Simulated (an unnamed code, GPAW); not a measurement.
# SbAs (model structure) sheet: optical absorption, part 2 of 2

Aim: how much light one layer of SbAs (model structure) absorbs, and at which energies. The cell was made here by substitution or stacking, whether or not such a phase is known. The cell is first relaxed with the unnamed code.

GPAW 26.7.0; DFT, RPBE, plane-wave PAW (GPAW data sets), scalar-relativistic, RPA, optical limit.

So far: The starting structure; Relaxation.

## 3. Ground state

The self-consistent density comes first; it also tells whether there is a gap, which decides the occupations and the need for a Drude term.

This step: DFT, RPBE, plane-wave PAW (GPAW data sets), scalar-relativistic, ground state (GPAW 26.7.0).

The cell differs from the one that the last finished run ended in (c 26.632 → 17.557 Å).

gs.py reads:

```python
from ase import Atoms
from ase.dft.bandgap import bandgap
from gpaw import GPAW, PW, FermiDirac

atoms = Atoms(['Sb', 'As'],
              cell=[[3.920310834926, -0.000000000029, 0.000000000000],
                    [1.960155417488, 3.395088773763, 0.000000000000],
                    [0.000000000000, 0.000000000000, 17.557499340000]],
              scaled_positions=[[1.000000000000, 1.000000000000, 0.542777169800],
                                [0.333333333333, 0.333333333333, 0.457222830200]],
              pbc=[True, True, False])
atoms.calc = GPAW(mode=PW(450), xc='RPBE', kpts={'size': (7, 7, 1), 'gamma': True},
                  occupations=FermiDirac(0.05), maxiter=150, txt='gs.txt')
print('energy (eV)', atoms.get_potential_energy())
print('Fermi level (eV)', atoms.calc.get_fermi_level())
print('valence electrons', atoms.calc.get_number_of_electrons())
print('gap (eV)', bandgap(atoms.calc, output=None)[0])
print('direct gap (eV)', bandgap(atoms.calc, direct=True, output=None)[0])
atoms.calc.write('gs.gpw')
```

On the command line:

```bash
> OMP_NUM_THREADS=1 python gs.py
```

Numbers of over 12 decimals in the logs are rounded to 6 here.

Log:

```text
__  _  _
 | _ |_)|_||  |
 |__||  | ||/\| - 26.7.0

Versions:
  Python: 3.12.14
  ASE:    3.29.0
  Numpy:  2.5.5
  Scipy:  1.18.1
  Libxc:  7.0.0

Input parameters:
  mode=PW(ecut=450.000000),
  kpts=MonkhorstPack(size=(7, 7, 1), gamma=True),
  maxiter=150,
  occupations=Occupations(name='fermi-dirac', width=0.05, fixmagmom=False),
  xc=XC(name='RPBE')

Diagonalizing LCAO Hamiltonian
Converting LCAO to pw mode

                  Sb

       As

Atoms  # Å, Bohr magnetons
|   | symbol |        x |        y |        z |    initial magnetic moments |
| 0 |     Sb | 5.880466 | 3.395089 | 9.529810 | ( 0.0000,  0.0000,  0.0000) |
| 1 |     As | 1.960155 | 1.131696 | 8.027690 | ( 0.0000,  0.0000,  0.0000) |

Unit cell  # Å
| periodic |        x |         y |         z |   lengths |    angles |
|      yes | 3.920311 | -0.000000 |  0.000000 |  3.920311 | 90.000000 |
|      yes | 1.960155 |  3.395089 |  0.000000 |  3.920311 | 90.000000 |
|       no | 0.000000 |  0.000000 | 17.557499 | 17.557499 | 60.000000 |

Number of symmetries: 6
Symmetry operations  # r_c * U_cc + t_c -> r_c
|   | kind |            matrix            |
| 0 |  E   |  1, 0, 0,  0, 1, 0,  0, 0, 1 |
| 1 |  σ   |  1,-1, 0,  0,-1, 0,  0, 0, 1 |
| 2 |  σ   |  0, 1, 0,  1, 0, 0,  0, 0, 1 |
| 3 |  C3  |  0,-1, 0,  1,-1, 0,  0, 0, 1 |
| 4 |  C3  | -1, 1, 0, -1, 0, 0,  0, 0, 1 |
| 5 |  σ   | -1, 0, 0, -1, 1, 0,  0, 0, 1 |

BZ-sampling:
  Number of BZ points: 49
  Number of IBZ points: 8

  Monkhorst-Pack size: [7, 7, 1]
  Monkhorst-Pack shift: [0, 0, 0]

K-points  # in reciprocal-cell coordinates
|   |                                coordinates |     weight |
| 0 | (  0.00000000,   0.00000000,   0.00000000) | 0.02040816 |
| 1 | (  0.14285714,   0.14285714,   0.00000000) | 0.12244898 |
| 2 | (  0.28571429,   0.14285714,   0.00000000) | 0.12244898 |
| 3 | (  0.28571429,   0.28571429,   0.00000000) | 0.12244898 |
| 4 | (  0.42857143,  -0.28571429,   0.00000000) | 0.12244898 |
| 5 | (  0.42857143,  -0.14285714,   0.00000000) | 0.12244898 |
| 6 | (  0.42857143,   0.28571429,   0.00000000) | 0.24489796 |
| 7 | (  0.42857143,   0.42857143,   0.00000000) | 0.12244898 |

Plane wave coefficients: 5085
Cutoff: 450.000000 eV

Spin-components: 1 (collinear spins)
Bands:           13
Projectors:      11
Spin-degeneracy: 2
Datatype:        complex128

Parallelization:
  kpt:    1
  domain: 1
  band:   1

Density:
  Valence electrons: 20.0
  Components: 1
  Grid points: [20 20 90]
  Charge: 0.0  # |e|

Potential:
  Grid points: [20 20 90]

species:
  Sb:
    name:    Antimony
    id:
    Z:       51.0
    valence: 15
    core:    36
    charge:  0.0  # [|e|]
    compensation charges:
      type: gauss
      rc: 0.36  # [Å]
      lmax: 2
    cutoffs:
      filter: 2.23  # [Å]
      core: 2.23  # [Å]
    projectors
    | kind |    occ | energy [eV] | rcut [Å] |
    |   5s |  2.000 |     -12.749 |    1.154 |
    |   5p |  3.000 |      -4.786 |    1.233 |
    |   4d | 10.000 |     -33.516 |    1.196 |
    |    s |        |      14.463 |    1.154 |
    |    p |        |      22.425 |    1.233 |
    |    d |        |      -6.304 |    1.196 |

    Using partial waves for Sb as LCAO basis

  As:
    name:    Arsenic
    id:
    Z:       33.0
    valence: 5
    core:    28
    charge:  0.0  # [|e|]
    compensation charges:
      type: gauss
      rc: 0.33  # [Å]
      lmax: 2
    cutoffs:
      filter: 1.87  # [Å]
      core: 2.96  # [Å]
    projectors
    | kind |    occ | energy [eV] | rcut [Å] |
    |   4s |  2.000 |     -14.426 |    1.058 |
    |   4p |  3.000 |      -5.163 |    1.058 |
    |    s |        |      12.785 |    1.058 |
    |    p |        |      22.048 |    1.058 |
    |    d |        |       0.000 |    1.058 |

    Using partial waves for As as LCAO basis

Reference energy: -237799.803348  # eV

eigensolver:
  PPCG
  Converge bands: occupied
  niter=2

density mixing:
  MSR1-Mixer
  Pratt-step length: 0.05
  Maximum mixing coefficient: 0.75
  Old densities: 10
  SVD Regularization: 0.005
  Good broyden scale: 1.0
  Trust region scale: 1.0
  Backstep threshold: 4.0
  History deletion threshold: 6.0
  Fourier metric: weight=20.0, sigma=0.015

occupation numbers:
  Fermi-Dirac:
    width: 0.0500  # eV

poisson solver:
  ecut: 3600.000000  # eV

xc functional:
  name: RPBE with 2 nearest neighbor stencil

convergence criteria:
- Maximum [total energy] change in last 3 cyles: 0.0005 eV / valence electron
- Maximum integral of absolute [dens]ity change: 0.0001 electrons / valence electron
- Maximum integral of absolute [eigenst]ate change: 4e-08 eV^2 / valence electron
maximum number of iterations: 150

SCF iterations
|iter     |      energy | eigst |  dens |
|iter:   1||   -8.441396 | +0.41 |       |
|iter:   2||   -8.426841 | -1.58 | -1.29 |
|iter:   3||   -8.416065 | -2.09 | -1.34 |
|iter:   4||   -8.389344 | -2.16 | -1.59 |
|iter:   5||   -8.390302 | -3.45 | -2.33 |
|iter:   6||   -8.390458c| -4.12 | -2.70 |
|iter:   7||   -8.390495c| -5.00 | -3.22 |
|iter:   8||   -8.390497c| -5.83 | -4.00 |
|iter:   9||   -8.390497c| -6.52 | -4.55c|
|iter:  10||   -8.390497c| -7.31 | -5.14c|
|iter:  11||   -8.390497c| -7.73c| -5.45c|

Converged in 11 steps
Energy contributions relative to reference atoms: (reference = -237799.803348)

Energy contributions:
  Kinetic:           7.133810
  Coulomb:          -8.696387
  Zero:              0.172871
  External:          0.000000
  Xc:               -7.000791
  Entropy:          -0.000000
  Spinorbit:         0.000000
  ----------------------------
  Free energy:      -8.390497
  Extrapolated:     -8.390497

dipole moment: (-8.499234, 11.409313, 0.034211)  # |e|*Ang

Fermi level: -1.906
Eigenvalues  # (at kpt = [0.000, 0.000, 0.000])
| band index |      eig [eV] | occ [0-2] |
|          0 |       -31.090 |     2.000 |
|        ... |               |           |
|          2 |       -31.020 |     2.000 |
|          3 |       -31.020 |     2.000 |
|          4 |       -31.000 |     2.000 |
|          5 |       -14.684 |     2.000 |
|          6 |        -9.152 |     2.000 |
|          7 |        -2.991 |     2.000 |
|          8 |        -2.710 |     2.000 |
|          9 |        -2.710 |     2.000 |
|         10 |        -1.016 |     0.000 |
|         11 |         0.590 |     0.000 |
|         12 |         0.590 |     0.000 |

Gap: 1.664 eV
Transition (v -> c):
  (s=0, k=0, n=9, [0.00, 0.00, 0.00]) -> (s=0, k=3, n=10, [0.29, 0.29, 0.00])
Direct/indirect transitions are different
Direct gap: 1.694 eV
Transition at: (s=0, k=0, n=9, [0.00, 0.00, 0.00])
vacuum-level: 2.490  # V

--- standard output ---
energy (eV) -8.390497
Fermi level (eV) -1.906172
valence electrons 20.0
gap (eV) 1.664083
direct gap (eV) 1.693686
```

This step gave:

| Quantity | Value |
| --- | --- |
| energy | -8.390 eV |
| Fermi energy | -1.906 eV |
| gap on the k-mesh | 1.664 eV |
| direct gap on the mesh | 1.694 eV |
| electrons | 20 |

There is a gap, 1.66 eV on this mesh (points off the mesh can give less), so no carriers' term is needed.

## 4. Bands for the response

At the fixed density, many empty bands are solved on the mesh of the response, since the spectrum sums over them.

This step: DFT, RPBE, plane-wave PAW (GPAW data sets), scalar-relativistic, bands at fixed density (GPAW 26.7.0).

nscf.py reads:

```python
from ase.dft.bandgap import bandgap
from gpaw import GPAW, FermiDirac

calc = GPAW('gs.gpw').fixed_density(kpts={'size': (19, 19, 1), 'gamma': True}, nbands=51, convergence={'bands': 45},
                                    occupations=FermiDirac(0.001), txt='nscf.txt')
print('gap (eV)', bandgap(calc, output=None)[0])
print('direct gap (eV)', bandgap(calc, direct=True, output=None)[0])
print('top band over the Fermi level (eV)', min(calc.get_eigenvalues(kpt=k)[44] for k in range(len(calc.get_ibz_k_points()))) - calc.get_fermi_level())
calc.write('full.gpw', mode='all')
```

On the command line:

```bash
> OMP_NUM_THREADS=1 python nscf.py
```

Log:

```text
Diagonalizing LCAO Hamiltonian
Converting LCAO to pw mode
convergence criteria:
- Maximum integral of absolute [eigenst]ate change: 4e-08 eV^2 / valence electron
maximum number of iterations: 150

SCF iterations
|iter     |      energy | eigst |  dens |
|iter:   1||             | +3.63 |       |
|iter:   2||             | +2.33 |       |
|iter:   3||             | +1.55 |       |
|iter:   4||             | +0.68 |       |
|iter:   5||             | -0.02 |       |
|iter:   6||             | -0.87 |       |
|iter:   7||             | -1.51 |       |
|iter:   8||             | -2.27 |       |
|iter:   9||             | -2.86 |       |
|iter:  10||             | -3.56 |       |
|iter:  11||             | -4.15 |       |
|iter:  12||             | -4.78 |       |
|iter:  13||             | -5.35 |       |
|iter:  14||             | -5.95 |       |
|iter:  15||             | -6.49 |       |
|iter:  16||             | -7.01 |       |
|iter:  17||             | -7.44c|       |
SCF steps: 17
  __  _  _
 | _ |_)|_||  |
 |__||  | ||/\| - 26.7.0

Versions:
  Python: 3.12.14
  ASE:    3.29.0
  Numpy:  2.5.5
  Scipy:  1.18.1
  Libxc:  7.0.0

Input parameters:
  mode=PW(ecut=450.000000),
  convergence={'bands': 45},
  gpts=array([20, 20, 90]),
  kpts=MonkhorstPack(size=(19, 19, 1), gamma=True),
  maxiter=150,
  nbands=51,
  occupations=Occupations(name='fermi-dirac', width=0.001, fixmagmom=False),
  parallel={},
  xc=XC(name='RPBE')

--- standard output ---
gap (eV) 1.646118
direct gap (eV) 1.693686
top band over the Fermi level (eV) 16.638324
```

Read-outs, printed or worked out from the files:

* gap on the k-mesh: 1.646 eV

## 5. Dielectric function, RPA

Transitions between filled and empty bands, summed over the zone, give the optical response, so mesh, band count and broadening shape it.

The induced potential is part of this response.

This step: DFT, RPBE, plane-wave PAW (GPAW data sets), scalar-relativistic, RPA, optical limit (GPAW 26.7.0).

df.py reads:

```python
from gpaw.response.df import DielectricFunction

df = DielectricFunction('full.gpw', frequencies={'type': 'nonlinear', 'domega0': 0.03, 'omega2': 8},
                        ecut=50,
                        eta=0.1,
                        nbands=45,
                        truncation='2D',
                        txt='df.txt')
for direction in ['x', 'z']:
    df.get_polarizability(xc='RPA', direction=direction, filename=f'df_{direction}.csv')
```

On the command line:

```bash
> OMP_NUM_THREADS=1 python df.py
```

Log:

```text
Using integrator: PointIntegrator
NonLinearFrequencyDescriptor(from 0.000 to 47.611 eV, 459 points)
Nonperiodic BCs:  [False False  True]
Using integrator: PointIntegrator
NonLinearFrequencyDescriptor(from 0.000 to 47.611 eV, 459 points)
Nonperiodic BCs:  [False False  True]

Calculating chi0 body with:
    Ground state adapter containing:
    Number of spins: 1
    Number of kpoints: 361
    Number of irreducible kpoints: 40
    Number of completely occupied states: 10
    Number of partially occupied states: 10

    Linear response parametrization:
    q_c: [0.0, 0.0, 0.0]
    Number of frequency points: 459
    Planewave cutoff: 50.0
    Number of bands: 45
    Number of planewaves: 177
    Broadening (eta): 0.1

Integrating chi0 body.

Symmetries of q_c:
    Direct symmetries (Uq -> q): 6
    Indirect symmetries (TUq -> q): 6
In total 12 allowed symmetries.

40 groups of equivalent kpoints. 88.919668% reduction.

Integral kind: spectral function

Calculating chi0 optical extensions with:
    Ground state adapter containing:
    Number of spins: 1
    Number of kpoints: 361
    Number of irreducible kpoints: 40
    Number of completely occupied states: 10
    Number of partially occupied states: 10

    Linear response parametrization:
    Number of frequency points: 459
    Planewave cutoff: 50.0
    Number of bands: 45
    Number of planewaves: 177
    Broadening (eta): 0.1
Integrating chi0 head and wings.

Symmetries of q_c:
    Direct symmetries (Uq -> q): 6
    Indirect symmetries (TUq -> q): 6
In total 12 allowed symmetries.

40 groups of equivalent kpoints. 88.919668% reduction.

Integral kind: spectral function wings
```

This step gave:

* static polarisability along x: 4.465 Å
* strongest absorbance peak: 3.513 eV
* peak absorbance: 15.16 %

Some rows of df_x.csv (energy; Re and Im without local fields; Re and Im with them):

```text
0.000000, 5.260648, -0.000000, 4.464874, 0.000000
0.460735, 5.389965, 0.058500, 4.570490, 0.047795
0.943989, 5.873598, 0.154873, 4.966195, 0.127030
1.451455, 7.246300, 0.540032, 6.103394, 0.457842
1.984998, 9.752475, 3.527313, 7.989266, 2.805297
2.546682, 9.777636, 8.541849, 8.218810, 6.682440
3.138794, 1.440589, 9.253610, 1.063832, 7.447700
3.763875, -3.612031, 7.325678, -2.152082, 6.732648
4.424758, -3.265881, 4.514259, -1.836402, 4.289869
5.124608, -3.216961, 3.614959, -1.839961, 3.721217
5.866977, -2.459280, 1.092880, -2.568820, 1.450602
6.655862, -1.470162, 0.818204, -1.501106, 1.025802
7.495775, -1.171796, 1.080078, -1.240023, 0.964239
8.391833, -1.153026, 0.646673, -1.108420, 0.578396
9.349861, -0.854336, 0.742869, -0.709876, 0.584230
10.376517, -0.859373, 0.481476, -0.708023, 0.414945
11.479449, -0.746590, 0.274935, -0.640648, 0.300233
12.667487, -0.593185, 0.196249, -0.515330, 0.221422
13.950874, -0.481094, 0.187207, -0.390839, 0.158068
15.341572, -0.445416, 0.122540, -0.313589, 0.164926
```

The absorbance of the free sheet, E ∥ x has structure finer than the step of the table below, so its rows give means over 0.5 eV, whole bins alone (the curve runs from 0 to 16.5 eV). Peaks (eV: height): 2.66: 12.8, 3.02: 14.9, 3.51: 15.2, 4.29: 12.3.

Values under the direct gap are tails of Lorentzian lines. Table of absorbance of the free sheet, E ∥ x by photon energy; means over each step:

photon energy (eV), absorbance of the free sheet, E ∥ x (%) and a bar:
```
      0.5        0.0 
      1.0        0.1 
      1.5        0.8 ##
      2.0        3.5 #######
      2.5        8.5 ##################
      3.0       12.7 ##########################
      3.5       14.5 ##############################
      4.0       11.0 #######################
      4.5       10.7 ######################
      5.0       10.6 ######################
      5.5        9.0 ###################
      6.0        5.1 ###########
      6.5        4.7 ##########
      7.0        4.6 ##########
      7.5        4.2 #########
      8.0        3.6 ########
      8.5        2.8 ######
      9.0        2.7 ######
      9.5        3.3 #######
     10.0        2.9 ######
     10.5        2.6 #####
     11.0        2.5 #####
     11.5        2.2 ####
     12.0        1.8 ####
     12.5        1.6 ###
     13.0        1.4 ###
     13.5        1.4 ###
     14.0        1.3 ###
     14.5        1.4 ###
     15.0        1.6 ###
     15.5        1.7 ####
     16.0        2.3 #####
```

The Im polarisability per area has structure finer than the step of the table below, so its rows give means over 0.5 eV, whole bins alone (the curve runs from 0 to 16.5 eV). Peaks (eV: height): E ∥ x 2.66: 8.72, 3.02: 9.17, 3.51: 8.06, 4.29: 5.17; E ∥ z 5.51: 0.151, 14.68: 0.571.

Values under the direct gap are tails of Lorentzian lines. Im polarisability per area against photon energy; means over each step:

```csv
photon energy (eV),E ∥ x (Å),E ∥ z (Å)
0.5,0.0538,2.9e-4
1.0,0.149,6.4e-4
1.5,0.806,0.00125
2.0,2.83,0.00518
2.5,5.86,0.0142
3.0,7.69,0.0116
3.5,7.65,0.0161
4.0,4.89,0.0172
4.5,4.22,0.0295
5.0,3.75,0.0749
5.5,2.83,0.136
6.0,1.43,0.106
6.5,1.19,0.0563
7.0,1.09,0.0384
7.5,0.929,0.0411
8.0,0.742,0.0672
8.5,0.539,0.144
9.0,0.480,0.136
9.5,0.568,0.163
10.0,0.473,0.139
10.5,0.405,0.151
11.0,0.364,0.158
11.5,0.303,0.210
12.0,0.246,0.225
12.5,0.210,0.255
13.0,0.178,0.301
13.5,0.162,0.378
14.0,0.153,0.453
14.5,0.153,0.505
15.0,0.165,0.466
15.5,0.177,0.434
16.0,0.227,0.589
```

Table of Re polarisability per area by photon energy:

```csv
photon energy (eV),E ∥ x (Å),E ∥ z (Å)
0,4.46,0.318
1,5.04,0.321
2,7.94,0.333
3,3.59,0.337
4,-1.67,0.360
5,-1.75,0.418
6,-2.03,0.287
7,-1.32,0.346
8,-1.18,0.430
9,-0.807,0.430
10,-0.724,0.387
11,-0.660,0.443
12,-0.579,0.483
13,-0.490,0.499
14,-0.390,0.498
15,-0.309,0.364
16,-0.340,0.593
```

## 6. Results

```yaml
static_polarisability_along_x: 4.46 Å
strongest_absorbance_peak: 3.51 eV
peak_absorbance: 15.2 %
```

At this level (RPBE, RPA) the SbAs sheet has a static in-plane polarisability of 4.46 Å and absorbs 4.7 % of green light at normal incidence. In the base run the highest peak of the absorbance is 15.2 % of normally incident light, at 3.51 eV (E ∥ x, up to 17 eV). On the mesh the gap is 1.65 eV and the least direct gap 1.69 eV. Excitons and phonon-assisted transitions are missing; RPBE gaps are as a rule too small, which pulls the onset down and the polarisability up. Spin-orbit coupling is left out although heavy atoms are present. The sum runs over mesh points, so small or evenly spaced maxima can still be ripples of the mesh. The curves end at 17 eV, about where the summed bands run out. GPAW gives the polarisability directly, with the Coulomb interaction cut off across the sheet. The mesh misses the corner K of the hexagonal zone, so gaps read from it can be too wide where band edges lie there.

[Machine, clock and banner lines and Python warnings are left out of the logs.]

[Logs are printed without paths, hosts, clocks, repeated set-up lines and the standing remarks that a program may print on its own settings, such as how far it seeks lower states.]

[Hosts, paths, dates, database ids (printed as entryN), source tags and the programs' standing remarks are cut or masked in the printed files.]
